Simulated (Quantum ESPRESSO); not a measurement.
**BaS (Fm-3m): functionals and potentials for phonons**

How much do the vibrations of BaS (Fm-3m) move from one level of theory to another?

Main program and level: Quantum ESPRESSO 7.5; DFT LDA, scalar-relativistic, plane waves, PseudoDojo norm-conserving pseudopotentials.

## Step 1: The structure

It takes space group Fm-3m (No. 225, cubic). Conventional cell: a = 6.388 Å, b = 6.388 Å, c = 6.388 Å, α = 90.00°, β = 90.00°, γ = 90.00°. Nearest to Ba lie 6 S at 3.19 Å. S has 6 Ba at 3.19 Å nearest. Farther neighbours and most contacts between anions are not listed.

## Step 2: A first look

Before anything dear is run, a loose run with smearing shows whether this is a metal and how far the cell is from rest.

The input, probe.in:

```
&control
   calculation = 'scf'
   prefix = 'x'
   outdir = './tmp'
   pseudo_dir = './pseudo'
   tprnfor = .true.
   tstress = .true.
   verbosity = 'high'
/
&system
   ibrav = 0
   nat = 2
   ntyp = 2
   ecutwfc = 57.0
   occupations = 'smearing'
   smearing = 'gaussian'
   degauss = 0.01
/
&electrons
   conv_thr = 1.0d-07
   mixing_beta = 0.7
   electron_maxstep = 100
/
ATOMIC_SPECIES
 Ba    137.3270  Ba.upf
 S      32.0600  S.upf
CELL_PARAMETERS angstrom
     0.000000000    3.193750000    3.193750000
     3.193750000    0.000000000    3.193750000
     3.193750000    3.193750000    0.000000000
ATOMIC_POSITIONS crystal
 Ba     0.000000000   0.000000000   0.000000000
 S      0.500000000   0.500000000   0.500000000
K_POINTS automatic
 6 6 6 0 0 0
```

The run is started by

```sh
$ OMP_NUM_THREADS=1 mpirun -n 4 pw.x -nk 4 -in probe.in > probe.out
```

Output:

```text
[banners, grids, parts of the stress and lines that vanish by symmetry left out]
Program PWSCF v.7.5
     Message from routine setup:
     using ibrav=0 with symmetry is DISCOURAGED, use correct ibrav instead
[...]
kinetic-energy cutoff     =      57.0000  Ry
     charge density cutoff     =     228.0000  Ry
     scf convergence threshold =      1.0E-07
[...]
Exchange-correlation= SLA  PW   NOGX NOGC
                           (   1   4   0   0   0   0   0)
[...]
48 Sym. Ops., with inversion, found
[...]
(     0          1          0      )
                  (     0          0          1      )
[...]
( -0.0000000  1.0000000  0.0000000 )
                  ( -0.0000000  0.0000000  1.0000000 )
[...]
(     1          0         -1      )
                  (     0          0         -1      )
[...]
(  0.0000000 -1.0000000 -0.0000000 )
[...]
(    -1          1          0      )
                  (     0          1         -1      )
[...]
( -1.0000000  0.0000000 -0.0000000 )
                  ( -0.0000000  1.0000000 -0.0000000 )
[...]
number of k points=    16  Gaussian smearing, width (Ry)=  0.0100
[...]
End of self-consistent calculation
[...]
the Fermi energy is     6.5557 ev
!    total energy              =     -78.76843516 Ry
[...]
convergence has been achieved in   7 iterations
[...]
atom    1 type  1   force =     0.00000000   -0.00000000   -0.00000000
     atom    2 type  2   force =     0.00000000    0.00000000   -0.00000000
[...]
Total force =     0.000000     Total SCF correction =     0.000000
[...]
total   stress  (Ry/bohr**3)                   (kbar)     P=      -21.91
[...]
XML data file, charge density, pseudopotentials, collected wavefunctions

   JOB DONE.
```

Run time: 4.9 s. Hardware: 4 MPI ranks of Intel Xeon at 2.70GHz, shared host.

Numbers from this step:

| Item | Value |
| --- | --- |
| volume per atom | 32.58 Å³ |
| pressure | -2.191 GPa |
| gap on the k-mesh | 1.948 eV |

A gap of 1.9 eV opens on this mesh, so the crystal is taken as an insulator; the start stands at -2.2 GPa.

## Step 3: Relaxation

The relaxation runs at a cutoff a fifth above that of the response, since stress converges more slowly with the basis than frequencies do. Forces and stress are brought to rest with tight thresholds.

The input, relax.in:

```
&control
   calculation = 'vc-relax'
   prefix = 'x'
   outdir = './tmp'
   pseudo_dir = './pseudo'
   tprnfor = .true.
   tstress = .true.
   forc_conv_thr = 2.0d-05
   etot_conv_thr = 1.0d-07
   nstep = 40
/
&system
   ibrav = 0
   nat = 2
   ntyp = 2
   ecutwfc = 68
   occupations = 'fixed'
   nbnd = 10
/
&electrons
   conv_thr = 1.0d-11
   mixing_beta = 0.7
   electron_maxstep = 100
/
&ions
/
&cell
   press_conv_thr = 0.2
/
ATOMIC_SPECIES
 Ba    137.3270  Ba.upf
 S      32.0600  S.upf
CELL_PARAMETERS angstrom
     0.000000000    3.193750000    3.193750000
     3.193750000    0.000000000    3.193750000
     3.193750000    3.193750000    0.000000000
ATOMIC_POSITIONS crystal
 Ba     0.000000000   0.000000000   0.000000000
 S      0.500000000   0.500000000   0.500000000
K_POINTS automatic
 6 6 6 0 0 0
```

The run is started by

```sh
$ OMP_NUM_THREADS=1 mpirun -n 4 pw.x -nk 4 -in relax.in > relax.out
```

Output:

```text
[banners, grids, parts of the stress and lines that vanish by symmetry left out]
[banner, memory and clock lines left out]
Program PWSCF v.7.5

[...]
kinetic-energy cutoff     =      68.0000  Ry
     charge density cutoff     =     272.0000  Ry
     scf convergence threshold =      1.0E-11
[...]
energy convergence thresh.=      1.0E-07
     force convergence thresh. =      2.0E-05
     press convergence thresh. =      2.0E-01
     Exchange-correlation= SLA  PW   NOGX NOGC
                           (   1   4   0   0   0   0   0)
[...]
48 Sym. Ops., with inversion, found
[...]
number of k points=    16
[...]
End of self-consistent calculation
[...]
highest occupied, lowest unoccupied level (ev):     5.6375    7.5855
!    total energy              =     -78.76844127 Ry
[...]
convergence has been achieved in  10 iterations
[...]
atom    1 type  1   force =     0.00000000    0.00000000    0.00000000
     atom    2 type  2   force =    -0.00000000   -0.00000000    0.00000000
     Total force =     0.000000     Total SCF correction =     0.000000
[...]
total   stress  (Ry/bohr**3)                   (kbar)     P=      -21.91
[...]
number of bfgs steps    =   0
[...]
CELL_PARAMETERS (angstrom)
[...]
ATOMIC_POSITIONS (crystal)
Ba               0.0000000000        0.0000000000        0.0000000000
S                0.5000000000        0.5000000000        0.5000000000
[...]
New effective cutoffs (rho, wfc):  273.80   68.49
[...]
End of self-consistent calculation
[...]
highest occupied, lowest unoccupied level (ev):     5.7458    7.6748
!    total energy              =     -78.76909366 Ry
[...]
convergence has been achieved in   8 iterations
[...]
atom    1 type  1   force =     0.00000000   -0.00000000   -0.00000000
     atom    2 type  2   force =    -0.00000000    0.00000000    0.00000000
     Total force =     0.000000     Total SCF correction =     0.000000
[...]
total   stress  (Ry/bohr**3)                   (kbar)     P=      -17.28
[...]
number of bfgs steps    =   1
[...]
CELL_PARAMETERS (angstrom)
[...]
ATOMIC_POSITIONS (crystal)
Ba              -0.0000000000        0.0000000000       -0.0000000000
S                0.5000000000        0.5000000000        0.5000000000
[...]
New effective cutoffs (rho, wfc):  276.90   69.26
[...]
End of self-consistent calculation
[...]
highest occupied, lowest unoccupied level (ev):     5.9116    7.8108
!    total energy              =     -78.76976626 Ry
[...]
convergence has been achieved in  11 iterations
[...]
atom    1 type  1   force =     0.00000000    0.00000000   -0.00000000
     atom    2 type  2   force =     0.00000000    0.00000000    0.00000000
     Total force =     0.000000     Total SCF correction =     0.000000
[...]
total   stress  (Ry/bohr**3)                   (kbar)     P=       -9.82
[...]
number of bfgs steps    =   2
[...]
CELL_PARAMETERS (angstrom)
[...]
ATOMIC_POSITIONS (crystal)
[...]
New effective cutoffs (rho, wfc):  280.95   70.28
[...]
End of self-consistent calculation
[...]
highest occupied, lowest unoccupied level (ev):     6.1308    7.9891
!    total energy              =     -78.77005837 Ry
[...]
convergence has been achieved in  11 iterations
[...]
atom    1 type  1   force =     0.00000000    0.00000000   -0.00000000
     atom    2 type  2   force =    -0.00000000   -0.00000000    0.00000000
     Total force =     0.000000     Total SCF correction =     0.000000
[...]
total   stress  (Ry/bohr**3)                   (kbar)     P=        0.71
[...]
number of bfgs steps    =   3
[...]
CELL_PARAMETERS (angstrom)
[...]
ATOMIC_POSITIONS (crystal)
[...]
New effective cutoffs (rho, wfc):  280.68   70.21
[...]
End of self-consistent calculation
[...]
highest occupied, lowest unoccupied level (ev):     6.1160    7.9771
!    total energy              =     -78.77005979 Ry
[...]
convergence has been achieved in   9 iterations
[...]
atom    1 type  1   force =     0.00000000    0.00000000    0.00000000
     atom    2 type  2   force =     0.00000000   -0.00000000    0.00000000
     Total force =     0.000000     Total SCF correction =     0.000000
[...]
total   stress  (Ry/bohr**3)                   (kbar)     P=       -0.03
[...]
number of bfgs steps    =   4
[...]
small trust_radius: resetting bfgs history
[...]
CELL_PARAMETERS (angstrom)
[...]
ATOMIC_POSITIONS (crystal)
[...]
New effective cutoffs (rho, wfc):  280.68   70.21
[...]
End of self-consistent calculation
[...]
highest occupied, lowest unoccupied level (ev):     6.1161    7.9772
!    total energy              =     -78.77005979 Ry
[...]
convergence has been achieved in   3 iterations
[...]
atom    1 type  1   force =     0.00000000   -0.00000000    0.00000000
     atom    2 type  2   force =     0.00000000    0.00000000    0.00000000
     Total force =     0.000000     Total SCF correction =     0.000000
[...]
total   stress  (Ry/bohr**3)                   (kbar)     P=       -0.02
[...]
bfgs converged in   6 scf cycles and   5 bfgs steps
[...]
End of BFGS Geometry Optimization
     Final enthalpy           =     -78.7700597884 Ry
     File ./tmp/x.bfgs deleted, as requested
[...]
CELL_PARAMETERS (angstrom)
[...]
ATOMIC_POSITIONS (crystal)
Ba              -0.0000000000       -0.0000000000        0.0000000000
S                0.5000000000        0.5000000000        0.5000000000
[...]
Final scf calculation at the relaxed structure.
[...]
kinetic-energy cutoff     =      68.0000  Ry
     charge density cutoff     =     272.0000  Ry
     scf convergence threshold =      1.0E-13
[...]
press convergence thresh. =      2.0E-01
     Exchange-correlation= SLA  PW   NOGX NOGC
                           (   1   4   0   0   0   0   0)
[...]
48 Sym. Ops., with inversion, found
[...]
number of k points=    16
[...]
c_bands:  1 eigenvalues not converged
     c_bands:  1 eigenvalues not converged
     c_bands:  1 eigenvalues not converged
[...]
End of self-consistent calculation
[...]
highest occupied, lowest unoccupied level (ev):     6.1161    7.9772
!    total energy              =     -78.77005898 Ry
[...]
convergence has been achieved in  13 iterations
[...]
atom    1 type  1   force =    -0.00000000    0.00000000    0.00000000
     atom    2 type  2   force =    -0.00000000   -0.00000000    0.00000000
     Total force =     0.000000     Total SCF correction =     0.000000
[...]
total   stress  (Ry/bohr**3)                   (kbar)     P=       -0.02
[...]
XML data file, charge density, pseudopotentials, collected wavefunctions
```

Run time: 24 s. Hardware: 4 MPI ranks.

The steps of the relaxation:

```
step  energy less that of the first step (eV)  largest force (eV/Å)  pressure (GPa)  volume (Å³)
   1                                   0.0000                0.0000           -2.19        65.15
   2                                  -0.0089                0.0000           -1.73        64.43
   3                                  -0.0180                0.0000           -0.98        63.35
   4                                  -0.0220                0.0000            0.07        61.98
   5                                  -0.0220                0.0000            0.00        62.08
   6                                  -0.0220                0.0000            0.00        62.07
   7                                  -0.0220                0.0000            0.00        62.07
```

```
conventional cell, symmetrised  before  after  change
                         a (Å)   6.388  6.285  -1.6 %
                         b (Å)   6.388  6.285  -1.6 %
                         c (Å)   6.388  6.285  -1.6 %
              volume (Å³/atom)   32.58  31.04  -4.7 %
```

The relaxed structure:

```
Ba S
1.0
     0.00000    3.14263    3.14263
     3.14263    0.00000    3.14263
     3.14263    3.14263    0.00000
Ba S
1 1
Direct
  0.00000 0.00000 0.00000
  0.50000 0.50000 0.50000
```

The last row of the table of steps is pw.x's closing run on a basis chosen anew for the final cell, so its energy can jump.

This step gave:

```yaml
volume_per_atom: 31.04 Å³
pressure: -0.002 GPa
gap_on_the_k_mesh: 1.861 eV
```

The volume changes by -4.7 % from the cell with which this run began.

## Step 4: Self-consistent run for the response

The response is built on this ground state, so it is converged far tighter than an energy would need. With a gap, occupations are fixed, which also allows the response to an electric field.

The input, scf.in:

```
&control
   calculation = 'scf'
   prefix = 'x'
   outdir = './tmp'
   pseudo_dir = './pseudo'
   tprnfor = .true.
   tstress = .true.
/
&system
   ibrav = 0
   nat = 2
   ntyp = 2
   ecutwfc = 57.0
   occupations = 'fixed'
   nbnd = 10
/
&electrons
   conv_thr = 1.0d-12
   mixing_beta = 0.7
   electron_maxstep = 100
/
ATOMIC_SPECIES
 Ba    137.3270  Ba.upf
 S      32.0600  S.upf
CELL_PARAMETERS angstrom
     0.000000000    3.142634819    3.142634819
     3.142634819    0.000000000    3.142634819
     3.142634819    3.142634819    0.000000000
ATOMIC_POSITIONS crystal
 Ba     0.000000000   0.000000000   0.000000000
 S      0.500000000   0.500000000   0.500000000
K_POINTS automatic
 6 6 6 0 0 0
```

The run is started by

```sh
$ OMP_NUM_THREADS=1 mpirun -n 4 pw.x -nk 4 -in scf.in > scf.out
```

Output:

```text
[banners, grids, parts of the stress and lines that vanish by symmetry left out]
[banner, memory and clock lines left out]
Program PWSCF v.7.5

[...]
kinetic-energy cutoff     =      57.0000  Ry
     charge density cutoff     =     228.0000  Ry
     scf convergence threshold =      1.0E-12
[...]
Exchange-correlation= SLA  PW   NOGX NOGC
                           (   1   4   0   0   0   0   0)
[...]
48 Sym. Ops., with inversion, found
[...]
number of k points=    16
[...]
End of self-consistent calculation
[...]
highest occupied, lowest unoccupied level (ev):     6.1161    7.9772
!    total energy              =     -78.77005279 Ry
[...]
convergence has been achieved in  12 iterations
[...]
atom    1 type  1   force =    -0.00000000   -0.00000000    0.00000000
     atom    2 type  2   force =     0.00000000   -0.00000000   -0.00000000
     Total force =     0.000000     Total SCF correction =     0.000000
[...]
total   stress  (Ry/bohr**3)                   (kbar)     P=       -0.04
[...]
XML data file, charge density, pseudopotentials, collected wavefunctions
```

It took 5.4 s on 4 MPI ranks; 19 s of CPU time.

This step gave:

| Item | Value |
| --- | --- |
| pressure | -0.004 GPa |

The cell stands at -0.004 GPa, close enough for phonons.

(Continued in part 2 of 4.)

[Host names and launcher messages were left out of these logs when they were recorded.]

[Logs are printed without paths, hosts, clocks, repeated set-up lines and the standing remarks that a program may print on its own settings, such as how far it seeks lower states.]

[Hosts, paths, dates, database ids (printed as entryN), source tags and the programs' standing remarks are cut or masked in the printed files.]
